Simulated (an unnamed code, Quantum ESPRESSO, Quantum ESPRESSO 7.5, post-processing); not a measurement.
# Charging Pt(111), 5 layers

Wanted: the capacitance of Pt(111), 5 layers by the effective screening medium.

Calculated with Quantum ESPRESSO 7.5; plane-wave DFT, PBE, GBRV ultrasoft pseudopotentials (geometry by the unnamed code with PAW datasets; geometry under PBE).

**What experiment says.**

“Anisotropic work function of elemental crystals” (2019, arxiv:1902.07811) quotes from earlier work for Pt (clean (111) face): work function (clean (111) face) 5.91 eV.

Most raw output is cut from this account.

## (1) The structure

The cell holds 5 atoms: 5 Pt. Cell: a = 2.772 Å, b = 2.772 Å, c = 24.053 Å, α = 90.0°, β = 90.0°, γ = 60.0°. It derives from Pt. Vacuum lies along c.

## (2) Relaxation with the unnamed code

A relaxation in the unnamed code fixes the structure of this slab for the runs on it.

The input, input.yaml:

```yaml
crystal:
  lattice:
    - [2.7718585823, 0.0, 0.0]
    - [1.3859292911, 2.4004999479, 0.0]
    - [0.0, 0.0, 24.0528522209]
  atoms:
    - { symbol: Pt, position: [0.6666666667, 0.6666666667, 0.3118133322] }
    - { symbol: Pt, position: [0.0, 0.0, 0.4059066661] }
    - { symbol: Pt, position: [0.3333333333, 0.3333333333, 0.5] }
    - { symbol: Pt, position: [0.6666666667, 0.6666666667, 0.5940933339] }
    - { symbol: Pt, position: [0.0, 0.0, 0.6881866678] }
kpoints:
  mp_grid: { grid: [12, 12, 1] }
hamiltonian:
  xc: pbe
scf:
  occupations: { method: fermi_dirac, width: 0.1 }
  convergence: { dr2_threshold: 1.0e-08 }
efield:
  axis: 3
  dipole_correction: true
  ramp_position: 0.97
  ramp_width: 0.04
relax:
  f_tol: 0.01
  constraints: [{ sites: [0, 1, 2] }]
output:
  write_potential: true
  write_density: true
  volumetric_format: npy
```

Launch:

```console
$ dft run input.yaml --threads 4 --pin off --max-ram 8192MiB --backend cpu --events-out ev --progress --plain --runs-dir out
```

Run time: 18 s. Hardware: 4 threads of Arm Neoverse V2, shared host; peak memory 0.51 GiB.

The steps of the relaxation:

```
step  energy less that of the first step (eV)  largest force component (eV/Å)
   1                                   0.0000                          0.5461
   2                                  -0.0203                          0.2911
   3                                  -0.0286                          0.0561
   4                                  -0.0289                          0.0012
```

Forces are held to the 6 operations that the run works with; a distortion that breaks them can't arise in this run.

The atoms that moved most (Å):

```
atom     dx     dy     dz  length
 Pt5  0.000  0.000  0.132   0.132
 Pt4  0.000  0.000  0.050   0.050
```

Final coordinates:

```cif
data_structure
_symmetry_space_group_name_H-M 'P 1'
_symmetry_Int_Tables_number 1
_cell_length_a 2.7719
_cell_length_b 2.7719
_cell_length_c 24.0529
_cell_angle_alpha 90.000
_cell_angle_beta 90.000
_cell_angle_gamma 60.000
_cell_volume 160.04
loop_
_atom_site_label
_atom_site_type_symbol
_atom_site_fract_x
_atom_site_fract_y
_atom_site_fract_z
_atom_site_occupancy
Pt1 Pt 0.66667 0.66667 0.31181 1
Pt2 Pt 0.00000 0.00000 0.40591 1
Pt3 Pt 0.33333 0.33333 0.50000 1
Pt4 Pt 0.66667 0.66667 0.59617 1
Pt5 Pt 0.00000 0.00000 0.69367 1
```

The relaxation lowers the energy by 6 meV an atom. Held were the atoms numbered 1, 2 and 3; the forces quoted are those on the free ones.

This step gave:

- free energy: -62614.0130 eV
- energy at zero smearing: -62613.8663 eV
- smearing term TS: 0.2933 eV
- Fermi energy: 7.963 eV
- symmetry operations: 6
- work function of the upper face: 5.725 eV
- work function of the lower face: 5.672 eV
- dipole along the normal: -0.001917 e·Å

## (3) Self-consistent run: charge -0.02 e

ESM with bc3 puts vacuum below and a metal electrode at the cell's upper end, z = c/2, which holds the counter charge and sets the zero of potential. tot_charge counts missing electrons, so a negative value adds electrons. The energies and forces that the log prints for charged cells are not used here.

Level of this step: plane-wave DFT, PBE, GBRV ultrasoft pseudopotentials (Quantum ESPRESSO 7.5).

The input, q0.in:

```
&control
  prefix = 'q0'
  outdir = './out'
  pseudo_dir = './pseudo'
  calculation = 'scf'
  tprnfor = .true.
/
&system
  ibrav = 0
  nat = 5
  ntyp = 1
  ecutwfc = 40
  ecutrho = 200
  occupations = 'smearing'
  smearing = 'mv'
  degauss = 0.02
  assume_isolated = 'esm'
  esm_bc = 'bc3'
  tot_charge = -0.02
/
&electrons
  conv_thr = 1e-08
  mixing_beta = 0.4
  electron_maxstep = 120
  mixing_mode = 'local-TF'
/
ATOMIC_SPECIES
  Pt  195.0840  pt_pbe_v1.4.uspp.F.UPF
CELL_PARAMETERS angstrom
  2.77185858225975 0.00000000002887 0.00000000000000
  1.38592929110487 2.40049994794929 0.00000000000000
  0.00000000000000 0.00000000000000 24.05285222090000
ATOMIC_POSITIONS crystal
  Pt  0.666666666667 0.666666666667 -0.170140257770
  Pt  0.000000000000 0.000000000000 -0.076046923870
  Pt  0.333333333333 0.333333333333 0.018046410030
  Pt  0.666666666667 0.666666666667 0.114216027503
  Pt  -0.000000000000 0.000000000000 0.211715368730
K_POINTS automatic
  12 12 1 0 0 0
```

Launch:

```console
$ OMP_NUM_THREADS=1 mpirun -n 4 pw.x -nk 4 -in q0.in > q0.out
```

This step gave:

| Property | Result |
| --- | --- |
| Fermi energy | -2.829 eV |
| vacuum line at the lower end of the cell, over the Fermi level | 5.673 eV |
| slope of the potential above | -0.5430 eV/Å |
| vacuum line at the upper end of the cell, over the Fermi level | 2.830 eV |

The potential energy, planar mean oscillates, so the rows of the table below give means over windows of 2.34 Å about each position, cut where the curve ends. Its maxima inside the range that stand out by 2 % of the span (Å: eV): -3.0: -0.290, -0.7: -0.535, 1.6: -0.0782, 3.9: 0.475, 7.2: 5.21. Its minima: -4.1: -25.1, -1.8: -25.3, 0.5: -25.4, 2.8: -25.3, 5.1: -25.0.

Electrostatic potential energy of an electron; zero at the Fermi level. Table of potential energy, planar mean by z; means over each step:

```
 z (Å)  potential energy, planar mean (eV)
-10.86                                5.67
 -8.52                                5.67
 -6.18                                4.80
 -3.84                               -11.6
 -1.50                               -12.1
  0.84                               -12.0
  3.18                               -11.6
  5.52                               -10.2
  7.86                                4.94
 10.20                                3.82
```

By routine:

```
     routine  calls
       PWSCF      1
   electrons      1
     c_bands     35
     cegterg    175
       h_psi   1067
        fftw  50514
    vloc_psi   1067
    sum_band     35
     mix_rho     35
        ffts   4155
      calbec   1262
h_psi:calbec   1067
  add_vuspsi   1067
       s_psi   1067
```

The run needed 35 iterations to bring the estimated error under 1e-08 Ry.

Inside the slab this potential holds the local part of the pseudopotentials, which can be repulsive at the nuclei; only its value in the vacuum has a meaning of its own.

Gauss's law asks for a slope of 180.95 q/A = -0.544 eV/Å in the gap; the run gives -0.543.

## (4) SCF with pw.x: charge -0.01 e

The charge is stepped; where the run before has converged, its density is the start.

q1.in, as its differences from the input of step 3:

```diff
@@ -1,3 +1,3 @@
 &control
-  prefix = 'q0'
+  prefix = 'q1'
   outdir = './out'
@@ -18,3 +18,3 @@
   esm_bc = 'bc3'
-  tot_charge = -0.02
+  tot_charge = -0.01
 /
@@ -25,2 +25,3 @@
   mixing_mode = 'local-TF'
+  startingpot = 'file'
 /
```

Launch:

```console
$ cp -r out/q0.save out/q1.save
$ OMP_NUM_THREADS=1 mpirun -n 4 pw.x -nk 4 -in q1.in > q1.out
```

Numbers from this step:

* Fermi energy: -4.274 eV
* slope of the potential above: -0.2715 eV/Å
* vacuum line at the upper end of the cell, over the Fermi level: 4.275 eV

The electrode's potential over the Fermi level goes from 2.830 to 4.275 eV, the far face's from 5.673 to 5.673 eV.

## (5) Ground state

q2.in, as its differences from the input of step 4:

```diff
@@ -1,3 +1,3 @@
 &control
-  prefix = 'q1'
+  prefix = 'q2'
   outdir = './out'
@@ -18,3 +18,3 @@
   esm_bc = 'bc3'
-  tot_charge = -0.01
+  tot_charge = 0.0
 /
```

Launch:

```console
$ cp -r out/q1.save out/q2.save
$ OMP_NUM_THREADS=1 mpirun -n 4 pw.x -nk 4 -in q2.in > q2.out
```

This step gave:

| Property | Result |
| --- | --- |
| Fermi energy | -5.735 eV |
| vacuum line at the lower end of the cell, over the Fermi level | 5.679 eV |
| slope of the potential above | 1.13e-5 eV/Å |
| vacuum line at the upper end of the cell, over the Fermi level | 5.735 eV |

The run needed 25 iterations to bring the estimated error under 1e-08 Ry.

The electrode's potential over the Fermi level goes from 4.275 to 5.735 eV, the far face's from 5.673 to 5.679 eV.

## (6) Ground state: charge 0.01 e

q3.in, as its differences from the input of step 5:

```diff
@@ -1,3 +1,3 @@
 &control
-  prefix = 'q2'
+  prefix = 'q3'
   outdir = './out'
@@ -18,3 +18,3 @@
   esm_bc = 'bc3'
-  tot_charge = 0.0
+  tot_charge = 0.01
 /
```

Launch:

```console
$ cp -r out/q2.save out/q3.save
$ OMP_NUM_THREADS=1 mpirun -n 4 pw.x -nk 4 -in q3.in > q3.out
```

This step gave:

```
Fermi energy                                                   : -7.203 eV
vacuum line at the lower end of the cell, over the Fermi level : 5.681 eV
slope of the potential above                                   : 0.2715 eV/Å
vacuum line at the upper end of the cell, over the Fermi level : 7.203 eV
```

The electrode's potential over the Fermi level goes from 5.735 to 7.203 eV, the far face's from 5.679 to 5.681 eV.

## (7) SCF with pw.x: charge 0.02 e

q4.in, as its differences from the input of step 6:

```diff
@@ -1,3 +1,3 @@
 &control
-  prefix = 'q3'
+  prefix = 'q4'
   outdir = './out'
@@ -18,3 +18,3 @@
   esm_bc = 'bc3'
-  tot_charge = 0.01
+  tot_charge = 0.02
 /
```

Launch:

```console
$ cp -r out/q3.save out/q4.save
$ OMP_NUM_THREADS=1 mpirun -n 4 pw.x -nk 4 -in q4.in > q4.out
```

Read from the output:

| Item | Value |
| --- | --- |
| Fermi energy | -8.682 eV |
| vacuum line at the lower end of the cell, over the Fermi level | 5.677 eV |
| slope of the potential above | 0.5431 eV/Å |
| vacuum line at the upper end of the cell, over the Fermi level | 8.682 eV |

The electrode's potential over the Fermi level goes from 7.203 to 8.682 eV, the far face's from 5.681 to 5.677 eV.

## (8) Self-consistent run: charge 0.0399 e

q5.in, as its differences from the input of step 7:

```diff
@@ -1,3 +1,3 @@
 &control
-  prefix = 'q4'
+  prefix = 'q5'
   outdir = './out'
@@ -18,3 +18,3 @@
   esm_bc = 'bc3'
-  tot_charge = 0.02
+  tot_charge = 0.0399
 /
```

Launch:

```console
$ cp -r out/q4.save out/q5.save
$ OMP_NUM_THREADS=1 mpirun -n 4 pw.x -nk 4 -in q5.in > q5.out
```

This step gave:

```
Fermi energy                                                   : -11.65 eV
vacuum line at the lower end of the cell, over the Fermi level : 5.682 eV
slope of the potential above                                   : 1.083 eV/Å
vacuum line at the upper end of the cell, over the Fermi level : 11.65 eV
```

The electrode's potential over the Fermi level goes from 8.682 to 11.650 eV, the far face's from 5.677 to 5.682 eV.

Gauss's law asks for a slope of 180.95 q/A = 1.085 eV/Å in the gap; the run gives 1.083.

Each curve counts from the Fermi level of its own run.

The potential energy (potential at -0.02 e) oscillates, so the rows of the table below give means over windows of 2.34 Å about each position, cut where the curve ends. Its maxima inside the range that stand out by 2 % of the span (Å: eV): -3.0: -0.290, -0.7: -0.535, 1.6: -0.0782, 3.9: 0.475, 7.2: 5.21. Its minima: -4.1: -25.1, -1.8: -25.3, 0.5: -25.4, 2.8: -25.3, 5.1: -25.0.

The runs together. Potential energy against z; means over each step:

```
 z (Å)  potential at -0.02 e (eV)  potential at -0.01 e (eV)  potential at 0 e (eV)  potential at 0.01 e (eV)  potential at 0.02 e (eV)  potential at 0.0399 e (eV)
-10.86                       5.67                       5.67                   5.68                      5.68                      5.68                        5.68
 -8.52                       5.67                       5.67                   5.68                      5.68                      5.68                        5.68
 -6.18                       4.80                       4.80                   4.80                      4.81                      4.80                        4.81
 -3.84                      -11.6                      -11.6                  -11.6                     -11.6                     -11.6                       -11.6
 -1.50                      -12.1                      -12.1                  -12.1                     -12.1                     -12.1                       -12.1
  0.84                      -12.0                      -12.0                  -12.0                     -12.0                     -12.0                       -12.0
  3.18                      -11.6                      -11.6                  -11.6                     -11.6                     -11.6                       -11.6
  5.52                      -10.2                      -10.1                  -10.1                     -10.1                     -10.1                       -10.1
  7.86                       4.94                       5.27                   5.61                      5.96                      6.31                        7.04
 10.20                       3.82                       4.77                   5.73                      6.71                      7.69                        9.67
```

## (9) Potential against charge, and the capacitance

This step gave:

| Item | Value |
| --- | --- |
| mean capacitance (straight-line fit) | 1.635 μF/cm² |
| effective gap ε₀/C | 5.416 Å |

Table of electrode's potential less the Fermi level by charge of the slab:

```
charge of the slab (1e13 e/cm²)  electrode's potential less the Fermi level (eV)
                          -3.01                                             2.83
                          -1.50                                             4.27
                           0.00                                             5.73
                           1.50                                             7.20
                           3.01                                             8.68
                           6.00                                             11.7
```

Table of differential capacitance by charge of the slab:

```
charge of the slab (1e13 e/cm²)  differential capacitance (μF/cm²)
                          -2.25                               1.67
                          -0.75                               1.65
                           0.75                               1.64
                           2.25                               1.63
                           4.50                               1.61
```

## (10) Ground state: constant Fermi level -3.5 eV

GC-SCF turns the question round: the Fermi level is set (gcscf_mu, against the electrode) and the charge is found.

mu0.in, as its differences from the input of step 8:

```diff
@@ -1,3 +1,3 @@
 &control
-  prefix = 'q5'
+  prefix = 'mu0'
   outdir = './out'
@@ -18,10 +18,14 @@
   esm_bc = 'bc3'
-  tot_charge = 0.0399
+  lgcscf = .true.
+  gcscf_mu = -3.5
+  gcscf_conv_thr = 0.001
 /
 &electrons
-  conv_thr = 1e-08
-  mixing_beta = 0.4
-  electron_maxstep = 120
-  mixing_mode = 'local-TF'
-  startingpot = 'file'
+  conv_thr = 1e-09
+  mixing_beta = 0.2
+  electron_maxstep = 160
+  mixing_mode = 'TF'
+  diagonalization = 'rmm-davidson'
+  diago_rmm_conv = .false.
+  diago_full_acc = .true.
 /
```

Launch:

```console
$ OMP_NUM_THREADS=1 mpirun -n 4 pw.x -nk 4 -in mu0.in > mu0.out
```

Numbers from this step:

| Property | Result |
| --- | --- |
| Fermi energy | -3.500 eV |
| charge found by GC-SCF | -0.01535 e |
| vacuum line at the lower end of the cell, over the Fermi level | 5.684 eV |
| slope of the potential above | -0.4168 eV/Å |
| vacuum line at the upper end of the cell, over the Fermi level | 3.501 eV |

The potential energy, planar mean oscillates, so the rows of the table below give means over windows of 2.34 Å about each position, cut where the curve ends. Its maxima inside the range that stand out by 2 % of the span (Å: eV): -3.0: -0.280, -0.7: -0.529, 1.6: -0.0759, 3.9: 0.476, 7.3: 5.30. Its minima: -4.1: -25.0, -1.8: -25.3, 0.5: -25.4, 2.8: -25.3, 5.1: -25.0.

Electrostatic potential energy of an electron; zero at the Fermi level. Table of potential energy, planar mean by z; means over each step:

```
 z (Å)  potential energy, planar mean (eV)
-10.86                                5.68
 -8.52                                5.68
 -6.18                                4.81
 -3.84                               -11.6
 -1.50                               -12.1
  0.84                               -12.0
  3.18                               -11.6
  5.52                               -10.1
  7.86                                5.09
 10.20                                4.26
```

Gauss's law asks for a slope of 180.95 q/A = -0.417 eV/Å in the gap; the run gives -0.417.

(Part 1 of 2 ends here.)

[Logs are printed without paths, hosts, clocks, repeated set-up lines and the standing remarks that a program may print on its own settings, such as how far it seeks lower states.]

[Hosts, paths, dates, database ids (printed as entryN), source tags and the programs' standing remarks are cut or masked in the printed files.]

[Maps of the electrostatic potential energy from the unnamed code leave out the sawtooth potential of an applied field or a dipole correction, so their vacuum need not be flat; planar profiles and work functions include it.]
